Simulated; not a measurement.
# BP (F-43m): Mn_B, q = 0

One charge state (0) of a substitutional impurity in BP (F-43m), run in a cell of 54 host atoms with 1 B taken out and 1 Mn put in.

Program: an electronic-structure code. Level of theory: plane-wave PAW DFT, r2SCAN; relaxation and single points of a defect supercell. Results are calculated unless marked as measured.

**1. Starting point**

The cell holds 54 atoms: 26 B, 27 P and 1 Mn. Its edges and angles: a = 9.623 Å, b = 9.623 Å, c = 9.623 Å, α = 60.0°, β = 60.0°, γ = 60.0°. It derives from BP (space group F-43m). Nearest the centre at fractional (0.667, 0.333, 0.667): Mn47 at 0.00 Å, P22 at 1.96 Å, P40 at 1.96 Å, P24 at 1.96 Å, P28 at 1.96 Å, B41 at 3.21 Å, B35 at 3.21 Å, B29 at 3.21 Å.

Known beforehand: the electronic dielectric constant, 9.31, and the static one, 9.42, computed on the host (DFPT, PBEsol, on the r2SCAN cell), and a cell off the functional's own equilibrium shifts the ionic part.

The cell's shortest repeat is 9.6 Å.

The run is spin-polarised, with the moment locked to 4 μB.

**2. Geometry, r2SCAN**

Each atom starts 0.05 Å or so off its site in a random direction: a symmetric start keeps its symmetry, and would miss off-centre moves and Jahn–Teller distortions. Forces are taken on a 2×2×2 shifted mesh. The moment is locked at 4 μB to get this spin state; other moments, where tried, are runs of their own.

q0_M4.relax/input.yaml

```yaml
crystal:
  lattice:
    - [0.0, 6.80455623, 6.80455623]
    - [6.80455623, 0.0, 6.80455623]
    - [6.80455623, 6.80455623, 0.0]
  atoms:
    - { symbol: B, position: [0.0, 0.0, 0.0] }
    - { symbol: P, position: [0.25, 0.25, 0.25] }
    - { symbol: B, position: [0.0, 0.0, 0.33333333] }
    - { symbol: P, position: [0.25, 0.25, 0.58333333] }
    - { symbol: B, position: [0.0, 0.0, 0.66666667] }
    - { symbol: P, position: [0.25, 0.25, 0.91666667] }
    - { symbol: B, position: [0.0, 0.33333333, 0.0] }
    - { symbol: P, position: [0.25, 0.58333333, 0.25] }
    - { symbol: B, position: [0.0, 0.33333333, 0.33333333] }
    - { symbol: P, position: [0.25, 0.58333333, 0.58333333] }
    - { symbol: B, position: [0.0, 0.33333333, 0.66666667] }
    - { symbol: P, position: [0.25, 0.58333333, 0.91666667] }
    - { symbol: B, position: [0.0, 0.66666667, 0.0] }
    - { symbol: P, position: [0.25, 0.91666667, 0.25] }
    - { symbol: B, position: [0.0, 0.66666667, 0.33333333] }
    - { symbol: P, position: [0.25, 0.91666667, 0.58333333] }
    - { symbol: B, position: [0.0, 0.66666667, 0.66666667] }
    - { symbol: P, position: [0.25, 0.91666667, 0.91666667] }
    - { symbol: B, position: [0.33333333, 0.0, 0.0] }
    - { symbol: P, position: [0.58333333, 0.25, 0.25] }
    - { symbol: B, position: [0.33333333, 0.0, 0.33333333] }
    - { symbol: P, position: [0.58333333, 0.25, 0.58333333] }
    - { symbol: B, position: [0.33333333, 0.0, 0.66666667] }
    - { symbol: P, position: [0.58333333, 0.25, 0.91666667] }
    - { symbol: B, position: [0.33333333, 0.33333333, 0.0] }
    - { symbol: P, position: [0.58333333, 0.58333333, 0.25] }
    - { symbol: B, position: [0.33333333, 0.33333333, 0.33333333] }
    - { symbol: P, position: [0.58333333, 0.58333333, 0.58333333] }
    - { symbol: B, position: [0.33333333, 0.33333333, 0.66666667] }
    - { symbol: P, position: [0.58333333, 0.58333333, 0.91666667] }
    - { symbol: B, position: [0.33333333, 0.66666667, 0.0] }
    - { symbol: P, position: [0.58333333, 0.91666667, 0.25] }
    - { symbol: B, position: [0.33333333, 0.66666667, 0.33333333] }
    - { symbol: P, position: [0.58333333, 0.91666667, 0.58333333] }
    - { symbol: B, position: [0.33333333, 0.66666667, 0.66666667] }
    - { symbol: P, position: [0.58333333, 0.91666667, 0.91666667] }
    - { symbol: B, position: [0.66666667, 0.0, 0.0] }
    - { symbol: P, position: [0.91666667, 0.25, 0.25] }
    - { symbol: B, position: [0.66666667, 0.0, 0.33333333] }
    - { symbol: P, position: [0.91666667, 0.25, 0.58333333] }
    - { symbol: B, position: [0.66666667, 0.0, 0.66666667] }
    - { symbol: P, position: [0.91666667, 0.25, 0.91666667] }
    - { symbol: B, position: [0.66666667, 0.33333333, 0.0] }
    - { symbol: P, position: [0.91666667, 0.58333333, 0.25] }
    - { symbol: B, position: [0.66666667, 0.33333333, 0.33333333] }
    - { symbol: P, position: [0.91666667, 0.58333333, 0.58333333] }
    - { symbol: Mn, position: [0.66666667, 0.33333333, 0.66666667], spin: 4.0 }
    - { symbol: P, position: [0.91666667, 0.58333333, 0.91666667] }
    - { symbol: B, position: [0.66666667, 0.66666667, 0.0] }
    - { symbol: P, position: [0.91666667, 0.91666667, 0.25] }
    - { symbol: B, position: [0.66666667, 0.66666667, 0.33333333] }
    - { symbol: P, position: [0.91666667, 0.91666667, 0.58333333] }
    - { symbol: B, position: [0.66666667, 0.66666667, 0.66666667] }
    - { symbol: P, position: [0.91666667, 0.91666667, 0.91666667] }
  host:
    repeats: [3, 3, 3]
    atoms:
      - { symbol: B, position: [0.0, 0.0, 0.0] }
      - { symbol: P, position: [0.75, 0.75, 0.75] }
basis:
  ecutwfc: 500
  xc_grid: 2
hamiltonian:
  xc: r2scan
  pseudopotentials: { kind: paw, paw: { folder: soft_1 } }
kpoints:
  mp_grid: { grid: [2, 2, 2], shift: [0.5, 0.5, 0.5] }
magnetization:
  spin_polarized: true
  initial_magnetization: 4
  spin_locking: { lock_magnetization: hard }
scf:
  occupations: { method: fixed }
  max_iter: 80
output:
  forces: true
  charged_corrections:
    epsilon: 9.31
    static_epsilon: 9.42
    defect_position: [0.666667, 0.333333, 0.666667]
relax:
  f_tol: 0.02
  max_steps: 80
  random_displacement: { amplitude: 0.05, seed: 1782 }
checkpoint:
  write: "../q0_M4.relax.run"
  compress: false
  write_wavefunctions: true
  write_every: 100000
```

Started as:

```bash
$ dft run input.yaml --threads 4 --pin off --max-ram 7536MiB --backend cpu --events-out ev --progress --plain --runs-dir out
```

Numbers of over 12 decimals in the logs are rounded to 6 here.

Output:

```text
[... repeated set-up lines and file paths are left out, and long positions are rounded to six places ...]
Warning: This run holds its total moment fixed (magnetization.spin_locking.lock_magnetization: hard) and mixes its density by anderson or broyden (scf.mixing.algorithm, typed or taken by auto). [...]
Engine: dft, aarch64-unknown-linux-gnu
Pseudopotentials: kind: paw
Pseudopotential: B, paw, valence charge 3, recommended cutoff 500 eV (meta_gga), soft_1/B.paw
Pseudopotential: P, paw, valence charge 5, recommended cutoff 500 eV (meta_gga), soft_1/P.paw
Pseudopotential: Mn, paw, valence charge 15, recommended cutoff 500 eV (meta_gga), soft_1/Mn.paw
Functional definition: r2SCAN
  parameter k0 = 0.174
  parameter k1 = 0.065
  parameter a1 = 4.9479
  exchange = r2scan_x(k0 = k0, k1 = k1, a1 = a1)
  correlation = r2scan_c
Crystal: 54 atoms, lattice volume = 630.129 Å³
Basis set: ecut = 500 eV, 16049 PW (Γ), exchange–correlation on 144×144×144 points (8 copies of the dense FFT grid, shifted against one another)
Bands: 170, of which v1, the nominal top of the filled ones, is band 114 counted from 1 (113 counted from 0)
Symmetry: 1 space group operations
k-points: 4 of 8 (time reversal used)
Non-local potential: B, projectors of the file, l = 0: 2, l = 1: 2, l = 2: 1
Non-local potential: P, projectors of the file, l = 0: 2, l = 1: 2, l = 2: 1
Non-local potential: Mn, projectors of the file, l = 0: 3, l = 1: 2, l = 2: 3, l = 3: 1
PAW form: soft (Blöchl's): semilocal exchange-correlation on the pseudo side does not see the compensation charge
PAW frozen core: B, regenerated for the run's functional (the file was generated under x = pbe(κ = 0.804, μ = 0.219515), c = pbe(β = 0.066725))
PAW frozen core: P, regenerated for the run's functional (the file was generated under x = pbe(κ = 0.804, μ = 0.219515), c = pbe(β = 0.066725))
PAW frozen core: Mn, regenerated for the run's functional (the file was generated under x = pbe(κ = 0.804, μ = 0.219515), c = pbe(β = 0.066725))
PAW one-centre angular grid: B, 302 points (default); XC on 223 of its mesh's 2233 points in the sphere
PAW one-centre angular grid: P, 302 points (default); XC on 160 Gauss nodes
PAW one-centre angular grid: Mn, 590 points (default); XC on 160 Gauss nodes
Initial density: superposition of atomic densities (chi_scale 0.1, normalization cell, long waves kept (reshape's long-wave potential 0.16 eV rms))
Starting moments: Σ|m| = 4 μB on 1 of 54 sites
Initial wavefunctions: pseudopotential atomic-orbital guess
Functional: x = r2scan, c = r2scan; τ floored in thin density (d = 2e-4 eV/Å³)
SCF iter   1: F=—  HF=-28510.780166 eV  |F-HF|=—  |Δ(HF+E_count)|=         —  Δρ=1.04e-1 (↑4.41e-2 ↓1.04e-1)  dr2=1.85e2  dr2_τ=1.83e0  dr2_m=9.59e0  M=4.000 μB ∫|m|=4.001 μB  β_m=1.20  ethr=3.10e-3  ⟨swp⟩=5.5  Hψ=5092  notcnv=0  defer=412
preconditioner: auto → Resta (q_TF=auto, 2.303 Å⁻¹)  ε∞=4.7  [insulator: Δε(μ)=0.011 eV  Ē_g=11.473 eV  n_scr=136 (ndim 8)  ℏωp=21.9 eV  f_vac=0.000  ε∞_Penn≈4.7]
spin=Collinear: Resta preconditioning applied to the charge; magnetization (m = ρ↑ − ρ↓) channel mixes plain (no charge-response kernel on spin).
SCF iter   2: F=—  HF=-28495.879258 eV  |F-HF|=—  |Δ(HF+E_count)|=    1.49e1  Δρ=6.68e-2 (↑4.35e-2 ↓6.68e-2)  dr2=7.16e1  dr2_τ=5.99e-1  dr2_m=1.43e0  M=4.000 μB ∫|m|=4.063 μB  β_m=1.20  ethr=3.10e-3  ⟨swp⟩=5.8  Hψ=3025  notcnv=0  defer=423  κ⁻¹=1.0e0(r=1)
SCF iter   3: F=—  HF=-28491.869557 eV  |F-HF|=—  |Δ(HF+E_count)|=    4.01e0  Δρ=2.92e-2 (↑2.70e-2 ↓2.92e-2)  dr2=1.51e1  dr2_τ=6.50e-2  dr2_m=1.13e0  M=4.000 μB ∫|m|=4.214 μB  β_m=1.20  ethr=3.10e-3  ⟨swp⟩=3.9  Hψ=2392  notcnv=0  defer=420  κ⁻¹=1.5e-2(r=2)
SCF iter   4: F=—  HF=-28489.752304 eV  |F-HF|=—  |Δ(HF+E_count)|=    2.12e0  Δρ=1.92e-2 (↑1.63e-2 ↓1.92e-2)  dr2=4.63e0  dr2_τ=2.47e-2  dr2_m=7.96e-1  M=4.000 μB ∫|m|=4.316 μB  β_m=1.20  ethr=3.10e-3  ⟨swp⟩=2.5  Hψ=2200  notcnv=0  defer=429  κ⁻¹=1.4e-2(r=3)
SCF iter   5: F=—  HF=-28490.091945 eV  |F-HF|=—  |Δ(HF+E_count)|=   3.40e-1  Δρ=1.14e-2 (↑7.47e-3 ↓1.14e-2)  dr2=1.00e0  dr2_τ=1.11e-2  dr2_m=3.19e-1  M=4.000 μB ∫|m|=4.333 μB  β_m=1.20  ethr=2.03e-3  ⟨swp⟩=3.6  Hψ=1886  notcnv=0  defer=429  κ⁻¹=8.6e-4(r=4)
SCF iter   6: F=—  HF=-28490.364663 eV  |F-HF|=—  |Δ(HF+E_count)|=   2.73e-1  Δρ=5.73e-3 (↑2.71e-3 ↓5.73e-3)  dr2=3.12e-1  dr2_τ=1.50e-3  dr2_m=5.45e-2  M=4.000 μB ∫|m|=4.214 μB  β_m=1.20  ethr=4.39e-4  ⟨swp⟩=3.2  Hψ=1922  notcnv=0  defer=432  κ⁻¹=1.1e-4(r=5)
SCF iter   7: F=—  HF=-28490.412469 eV  |F-HF|=—  |Δ(HF+E_count)|=   4.78e-2  Δρ=9.32e-4 (↑9.04e-4 ↓9.32e-4)  dr2=1.70e-2  dr2_τ=3.46e-4  dr2_m=5.19e-4  M=4.000 μB ∫|m|=4.213 μB  β_m=1.20  ethr=1.37e-4  ⟨swp⟩=2.1  Hψ=2178  notcnv=0  defer=432  κ⁻¹=4.5e-5(r=6)
SCF iter   8: F=—  HF=-28490.417826 eV  |F-HF|=—  |Δ(HF+E_count)|=   5.36e-3  Δρ=5.59e-4 (↑5.22e-4 ↓5.59e-4)  dr2=3.36e-3  dr2_τ=1.11e-4  dr2_m=2.05e-4  M=4.000 μB ∫|m|=4.219 μB  β_m=1.20  ethr=7.47e-6  ⟨swp⟩=3.5  Hψ=2218  notcnv=0  defer=432  κ⁻¹=3.7e-6(r=7)
SCF iter   9: F=—  HF=-28490.418985 eV  |F-HF|=—  |Δ(HF+E_count)|=   1.16e-3  Δρ=3.25e-4 (↑2.87e-4 ↓3.25e-4)  dr2=1.11e-3  dr2_τ=3.10e-5  dr2_m=4.83e-5  M=4.000 μB ∫|m|=4.225 μB  β_m=1.20  ethr=1.47e-6  ⟨swp⟩=2.9  Hψ=1887  notcnv=0  defer=432  κ⁻¹=1.0e-6(r=8)
SCF iter  10: F=—  HF=-28490.419707 eV  |F-HF|=—  |Δ(HF+E_count)|=   7.23e-4  Δρ=8.07e-5 (↑8.07e-5 ↓6.83e-5)  dr2=9.25e-5  dr2_τ=7.85e-7  dr2_m=9.23e-6  M=4.000 μB ∫|m|=4.225 μB  β_m=1.20  ethr=4.86e-7  ⟨swp⟩=2.0  Hψ=1889  notcnv=0  defer=432  κ⁻¹=6.5e-7(r=8)
SCF iter  11: F=—  HF=-28490.419753 eV  |F-HF|=—  |Δ(HF+E_count)|=   4.55e-5  Δρ=3.55e-5 (↑3.55e-5 ↓2.85e-5)  dr2=2.85e-5  dr2_τ=1.42e-7  dr2_m=4.80e-7  M=4.000 μB ∫|m|=4.222 μB  β_m=1.20  ethr=4.06e-8  ⟨swp⟩=2.0  Hψ=1882  notcnv=0  defer=432  κ⁻¹=1.4e-6(r=8)
SCF iter  12: F=-28490.419749 eV  HF=-28490.419750 eV  |F-HF|=5.77e-7  |Δ(HF+E_count)|=   2.98e-6  Δρ=1.04e-5 (↑1.04e-5 ↓9.92e-6)  dr2=1.76e-6  dr2_τ=5.22e-8  dr2_m=1.48e-7  M=4.000 μB ∫|m|=4.222 μB  ethr=4.39e-9  ⟨swp⟩=4.6  Hψ=3746  notcnv=0
SCF 1 converged in 12 iterations: F = -28490.419749 eV  dr2 = 1.76e-6
  greatest PAW one-centre occupation: 1.002 electrons in one spin orbital (limit 2), on the Mn atom at site 46 (counted from 0), in its partial waves of l = 1
relax step   1: F+E_penalty+E_count = -28490.41974940 eV  Δ(F+E_penalty+E_count) = +0.000e0 eV  max|allowed force component| = 4.718e0 eV/Å  Δτ_max = 0.0000 Å  (12 SCF iters, dr2 threshold 1.00e-5 eV, accepted)
[... the SCF cycles and remarks between the steps are left out from here to the last step ...]
relax step   2: F+E_penalty+E_count = -28493.87387014 eV  Δ(F+E_penalty+E_count) = -3.454e0 eV  max|allowed force component| = 1.170e0 eV/Å  Δτ_max = 0.1967 Å  (10 SCF iters, dr2 threshold 1.00e-4 eV, accepted)
relax step   3: F+E_penalty+E_count = -28494.35065342 eV  Δ(F+E_penalty+E_count) = -4.768e-1 eV  max|allowed force component| = 1.585e-1 eV/Å  Δτ_max = 0.0870 Å  (8 SCF iters, dr2 threshold 8.55e-5 eV, accepted)
relax step   4: F+E_penalty+E_count = -28494.35743453 eV  Δ(F+E_penalty+E_count) = -6.781e-3 eV  max|allowed force component| = 7.285e-2 eV/Å  Δτ_max = 0.0151 Å  (7 SCF iters, dr2 threshold 1.57e-6 eV, accepted)
relax step   5: F+E_penalty+E_count = -28494.35823507 eV  Δ(F+E_penalty+E_count) = -8.005e-4 eV  max|allowed force component| = 3.306e-2 eV/Å  Δτ_max = 0.0085 Å  (8 SCF iters, accepted)
relax step   6: F+E_penalty+E_count = -28494.35847728 eV  Δ(F+E_penalty+E_count) = -2.422e-4 eV  max|allowed force component| = 8.104e-3 eV/Å  Δτ_max = 0.0072 Å  (8 SCF iters, accepted)
relax step   7: F+E_penalty+E_count = -28494.35849981 eV  Δ(F+E_penalty+E_count) = -2.253e-5 eV  max|allowed force component| = 4.711e-3 eV/Å  Δτ_max = 0.0017 Å  (6 SCF iters, accepted)
SCF iter   1: F=—  HF=-28494.358679 eV  |F-HF|=—  |Δ(HF+E_count)|=         —  Δρ=4.69e-5 (↑3.18e-5 ↓4.69e-5)  dr2=1.15e-5  dr2_τ=1.98e-5  dr2_m=6.54e-6  M=4.000 μB ∫|m|=4.410 μB  β_m=1.20  ethr=4.68e-8  ⟨swp⟩=5.0  Hψ=2713  notcnv=0  defer=432
SCF iter   2: F=—  HF=-28494.358506 eV  |F-HF|=—  |Δ(HF+E_count)|=   1.74e-4  Δρ=2.44e-5 (↑2.44e-5 ↓1.53e-5)  dr2=7.27e-6  dr2_τ=3.89e-8  dr2_m=3.79e-7  M=4.000 μB ∫|m|=4.410 μB  β_m=1.20  ethr=5.03e-9  ⟨swp⟩=2.4  Hψ=2339  notcnv=0  defer=429  κ⁻¹=1.0e0(r=1)
SCF iter   3: F=—  HF=-28494.358506 eV  |F-HF|=—  |Δ(HF+E_count)|=   2.69e-8  Δρ=1.38e-5 (↑1.38e-5 ↓1.33e-5)  dr2=3.60e-6  dr2_τ=3.07e-8  dr2_m=9.13e-9  M=4.000 μB ∫|m|=4.410 μB  β_m=1.20  ethr=3.19e-9  ⟨swp⟩=2.0  Hψ=1513  notcnv=0  defer=429  κ⁻¹=3.6e-2(r=2)
SCF iter   4: F=—  HF=-28494.358506 eV  |F-HF|=—  |Δ(HF+E_count)|=   3.47e-8  Δρ=5.08e-6 (↑3.90e-6 ↓5.08e-6)  dr2=2.46e-7  dr2_τ=5.70e-9  dr2_m=2.05e-8  M=4.000 μB ∫|m|=4.410 μB  β_m=1.20  ethr=1.58e-9  ⟨swp⟩=2.0  Hψ=1881  notcnv=0  defer=429  κ⁻¹=9.6e-3(r=3)
SCF iter   5: F=—  HF=-28494.358506 eV  |F-HF|=—  |Δ(HF+E_count)|=   1.89e-7  Δρ=2.66e-6 (↑2.66e-6 ↓2.65e-6)  dr2=1.22e-7  dr2_τ=1.20e-9  dr2_m=4.16e-9  M=4.000 μB ∫|m|=4.410 μB  β_m=1.20  ethr=4.39e-11  ⟨swp⟩=4.6  Hψ=3603  notcnv=0  κ⁻¹=1.8e-3(r=4)
SCF iter   6: F=-28494.358506 eV  HF=-28494.358506 eV  |F-HF|=1.05e-8  |Δ(HF+E_count)|=   2.99e-8  Δρ=1.78e-6 (↑1.78e-6 ↓1.75e-6)  dr2=4.47e-8  dr2_τ=3.82e-10  dr2_m=2.38e-10  M=4.000 μB ∫|m|=4.410 μB  ethr=4.39e-11  ⟨swp⟩=4.5  Hψ=3582  notcnv=0
SCF 8 converged in 6 iterations: F = -28494.358506 eV  dr2 = 4.47e-8
relax step   8: F+E_penalty+E_count = -28494.35850584 eV  Δ(F+E_penalty+E_count) = -6.025e-6 eV  max|allowed force component| = 1.981e-3 eV/Å  Δτ_max = 0.0011 Å  (6 SCF iters, accepted)
NSCF: frozen V_eff on 4 k-points
the band table was solved once a step of the walk had ended and its energy, with any forces and stress, was formed, with the checks that follow a solve (8177 applications of the Hamiltonian). They found nothing against the state; [...]
iter 1 solved again at ethr=1.96e-11 eV; its pass at ethr=3.10e-3 eV (dr2=4.46e-8 eV) is discarded
SCF iter   1: F=—  HF=-28494.358506 eV  |F-HF|=—  |Δ(HF+E_count)|=         —  Δρ=1.78e-6 (↑1.78e-6 ↓1.75e-6)  dr2=4.46e-8  dr2_τ=3.83e-10  dr2_m=2.38e-10  M=4.000 μB ∫|m|=4.410 μB  β_m=1.20  ethr=1.96e-11  ⟨swp⟩=1.0  Hψ=3792  notcnv=0
SCF iter   2: F=-28494.358506 eV  HF=-28494.358506 eV  |F-HF|=1.01e-8  |Δ(HF+E_count)|=   7.80e-9  Δρ=1.33e-6 (↑1.33e-6 ↓1.31e-6)  dr2=2.38e-8  dr2_τ=2.21e-10  dr2_m=8.76e-11  M=4.000 μB ∫|m|=4.410 μB  ethr=1.96e-11  ⟨swp⟩=3.0  Hψ=3208  notcnv=0
SCF 9 converged in 2 iterations: F = -28494.358506 eV  dr2 = 2.38e-8
NSCF: frozen V_eff on 4 k-points
the band table was solved once a step of the walk had ended and its energy, with any forces and stress, was formed, with the checks that follow a solve (5008 applications of the Hamiltonian). They found nothing against the state; [...]
SCF converged after 2 iterations
Stability not checked: this state was not tested for a lower state beside it, because the mixer in use, unlike msr1, does not test its closes by its own steps (another_mixer; see scf.mixing.algorithm and scf.lower_state_search)
Magnetization: 4.0000 μB (116.0000 up, 112.0000 down)
Absolute magnetization: 4.4160 μB (∫|ρ↑−ρ↓|, with the PAW one-centre terms)
Spin contamination: 0.2113 ħ² per cell (⟨S²⟩ above its minimum at these occupations)
Per-site moments (μB) at R_I (Å): [(0.000206671, 0.809312), (0.00184384, 0.799371), (-0.00019196, 0.809359), [... 51 left out ...]
Free energy (F): -28494.358506 eV
Harris-Foulkes:  -28494.358506 eV  (|F-HF|=1.01e-8)
Internal energy: -28494.358506 eV  (E = F + TS)
E sigma→0 (E₀):  -28494.358506 eV
Fermi energy:    10.601119 (↑ 10.601119, ↓ 9.133275) eV
--- Per-component energies (eV) ---
  E_band       = 218.957005
  E_kinetic    = 3547.903763
  E_local      = -4996.741811  (includes V_loc(G=0)·N_el)
  E_nonlocal   = 1508.664287
  E_hartree    = 1862.597582
  E_xc         = -2819.372556
  E_vxc        = -3064.653594  (∫ρ·V_xc dr)
  E_paw        = -18694.056535  (= ΣΔE_a)
  E_vpaw       = -644.614271  (= ΣTr[D̂ρ^β])
  E_aug_tail   = 0.000084  (compensation charges beyond the density's cutoff)
  E_vtau       = 143.202720  (kinetic-family band-sum trace: ∫τ·v_τ [+ j·A + Jᵃ·Aᵃ] dr)
  E_ewald      = -8900.138040
  E_core_change = -3.215281  (= ΣΔE_core)
  E_smearing   = -0.000000  (= −TS)
  E_closure    = 0.000000  (closes the sum)
  Σ components = -28494.358506   (vs F -28494.358506, Δ=0.00e0)
--- Forces (eV/Å), atoms counted from 1 ---
  atom   1  B     -0.00017391    -0.00024683     0.00000939
  atom   2  P     -0.00014506     0.00070057     0.00018191
  [... 19 atoms left out ...]
  atom  22  P     -0.00098599     0.00137692     0.00074304
  [... 1 atom left out ...]
  atom  24  P     -0.00127545     0.00146705    -0.00061866
  atom  25  B     -0.00000580    -0.00102650     0.00029244
  [... 2 atoms left out ...]
  atom  28  P     -0.00124203     0.00015385     0.00050131
  atom  29  B     -0.00061744    -0.00008145     0.00008985
  [... 5 atoms left out ...]
  atom  35  B      0.00015803    -0.00000526    -0.00067039
  [... 4 atoms left out ...]
  atom  40  P     -0.00144291     0.00019503    -0.00104482
  atom  41  B      0.00015016    -0.00159513    -0.00011573
  [... 3 atoms left out ...]
  atom  45  B      0.00018727    -0.00019427    -0.00121290
  [... 1 atom left out ...]
  atom  47  Mn     0.00200935    -0.00164797    -0.00015884
  [... 7 atoms left out ...]
  max |Σ_I F_I| component: 6.12e-3 eV/Å
--- Band table (eV; the first three rows and the last of 8) ---
  k-point 0 ↑: bands = ["-74.3992", "-41.9846", "-41.9388", "-41.8718", [... 162 left out ...] "15.8712", "15.9333", "16.0963", "16.1029"]
  k-point 1 ↑: bands = ["-74.3992", "-41.9846", "-41.9388", "-41.8718", [... 162 left out ...] "15.8922", "15.9092", "16.0616", "16.0933"]
  [... further k-points left out ...]
--- Relaxed structure (8 steps of the walk, 8 accepted, 0 SCFs on fresh bases) ---
  F+E_penalty+E_count = -28494.35850584 eV   max|allowed force component| = 1.981e-3 eV/Å
  atoms:
    - { symbol: B, position: [0.000352, 0.001321, 0.000133] }
    - { symbol: P, position: [0.249611, 0.251550, 0.249904] }
    [... 19 atoms left out ...]
    - { symbol: P, position: [0.572605, 0.240317, 0.571927] }
    [... 1 atom left out ...]
    - { symbol: P, position: [0.574908, 0.242921, 0.945136] }
    - { symbol: B, position: [0.329949, 0.334685, 0.003277] }
    [... 2 atoms left out ...]
    - { symbol: P, position: [0.578160, 0.607840, 0.575443] }
    - { symbol: B, position: [0.328759, 0.334273, 0.666713] }
    [... 5 atoms left out ...]
    - { symbol: B, position: [0.331824, 0.668918, 0.667131] }
    [... 4 atoms left out ...]
    - { symbol: P, position: [0.941061, 0.245710, 0.574968] }
    - { symbol: B, position: [0.666728, -0.003694, 0.666707] }
    [... 3 atoms left out ...]
    - { symbol: B, position: [0.666787, 0.334326, 0.328730] }
    [... 1 atom left out ...]
    - { symbol: Mn, position: [0.663070, 0.329503, 0.668291] }
    [... 7 atoms left out ...]
```

The job ended after 9.3 min (4 threads of Arm Neoverse V1, shared host; peak memory 3.7 GiB).

Relaxation path:

```tsv
step	energy less that of the first step (eV)	largest force component (eV/Å)
1	0.0000	4.7179
2	-3.4541	1.1698
3	-3.9309	0.1585
4	-3.9377	0.0728
5	-3.9385	0.0331
6	-3.9387	0.0081
7	-3.9388	0.0047
8	-3.9388	0.0020
```

The atoms that moved most (Å, from the sites as typed, ahead of the random displacement, the mean shift of all atoms taken out):

```tsv
atom	dx	dy	dz	length
P22	-0.151	-0.152	-0.147	0.260
P24	0.138	0.135	-0.113	0.224
P40	-0.094	0.107	0.129	0.192
P28	0.106	-0.091	0.124	0.186
Mn47	-0.023	-0.015	-0.058	0.064
B29	-0.001	-0.032	-0.033	0.046
B41	-0.032	-0.001	-0.033	0.046
B45	-0.032	-0.032	0.000	0.045
```

The largest force component ends at 0.0020 eV/Å, within the tolerance of 0.02 eV/Å. The energy fell by 3.94 eV, counted from the randomly displaced start.

Neighbours of Mn47 at the end:

```tsv
atom	distance (Å)
P22	2.169
P24	2.177
P40	2.186
P28	2.188
B41	3.197
B29	3.202
B37	3.208
B25	3.215
B5	3.218
B45	3.227
B35	3.228
B9	3.260
B51	3.263
```

[end of part 1 of 2]

[Logs are printed without paths, hosts, clocks, repeated set-up lines and the standing remarks that a program may print on its own settings, such as how far it seeks lower states.]

[Hosts, paths, dates, database ids (printed as entryN), source tags and the programs' standing remarks are cut or masked in the printed files.]

[A defect's name tells the site on which it was built; relaxed atoms can leave that site.]

[For some hosts the program warned that the k-mesh of the response run may be too coarse for force constants and the static dielectric constant; such warnings are not shown here.]
